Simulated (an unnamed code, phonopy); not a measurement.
## MoS2: pressure against volume, fitted and tested on a withheld row

The database entry behind the starting cell differs from later determinations by our own check (about 0.3 % long), so it need not match the best structure at ambient conditions.

System: MoS2, 2 Mo and 4 S in the cell, space group P6_3/mmc. From the study “MoS2 (P6_3/mmc): phonons against volume”.

Method: DFT LDA, scalar-relativistic, plane waves, PAW; PAW set soft_1 (unnamed code). Settings shared by all rows: cutoff 420 eV.

Results; the value marked ? is withheld:

```
volume (Å³/atom)  pressure (GPa)
          16.484           1.633
          16.738           0.735
          16.993               ?
          17.248          -0.573
          17.503          -1.004
          17.843          -1.374
```

Q: What pressure should the row at volume = 16.993 Å³/atom hold? Fit a suitable law to the other rows.

**Law.** The bulk modulus is B = −dP/d ln V, and it changes with volume, so the pressure is fitted as a parabola in u = ln(V/17.248). In symbols, P = c0 + c1 u + c2 u², with pressure in GPa.

**Fit.** Least squares on 5 rows gives c0 = -0.57343, c1 = -34.2768 and c2 = 316.716.

```
volume (Å³/atom)          u  computed      fit  computed − fit
          16.484  -0.045306     1.633   1.6296          0.0034
          16.738  -0.030015     0.735   0.7407         -0.0057
          17.248          0    -0.573  -0.5734          0.0004
          17.503   0.014676    -1.004  -1.0083          0.0043
          17.843   0.033915    -1.374  -1.3716         -0.0024
```

At V = 17.248, where u = 0, the slope gives B = −dP/d ln V = 34.3 GPa. The fit crosses zero pressure at u = -0.0147, V = 17 Å³/atom.

**Prediction.** At volume = 16.993 Å³/atom, u = -0.014895, so the law predicts 0.0074 GPa. The computed value is 0.001 GPa, 0.0064 below the prediction. The row lies between fitted rows, so this is an interpolation. The miss is 1.7 times the rms residual of the fit, 0.0037.

Measured cost of this study's runs, whether or not they are used above (unnamed code, LDA, MoS2, 6 atoms, cutoff 420 eV), all on 1 × NVIDIA GB200 with 18 threads of Arm Neoverse V2, shared host:

| run | k-mesh | q-mesh | runs | wall time |
| --- | --- | --- | --- | --- |
| SCF | 6×6×2 | – | 1 | 1.4 s |
| cell relaxation | 12×12×4 | – | 7 | 3.5 to 5.7 s each |
| DFPT phonons | 12×12×4 | 3×3×1 | 6 | 14 to 16 s each |

[Logs are printed without paths, hosts, clocks, repeated set-up lines and the standing remarks that a program may print on its own settings, such as how far it seeks lower states.]

[Hosts, paths, dates, database ids (printed as entryN), source tags and the programs' standing remarks are cut or masked in the printed files.]

[A step with changed settings may run another functional than the one named; its input shows which.]
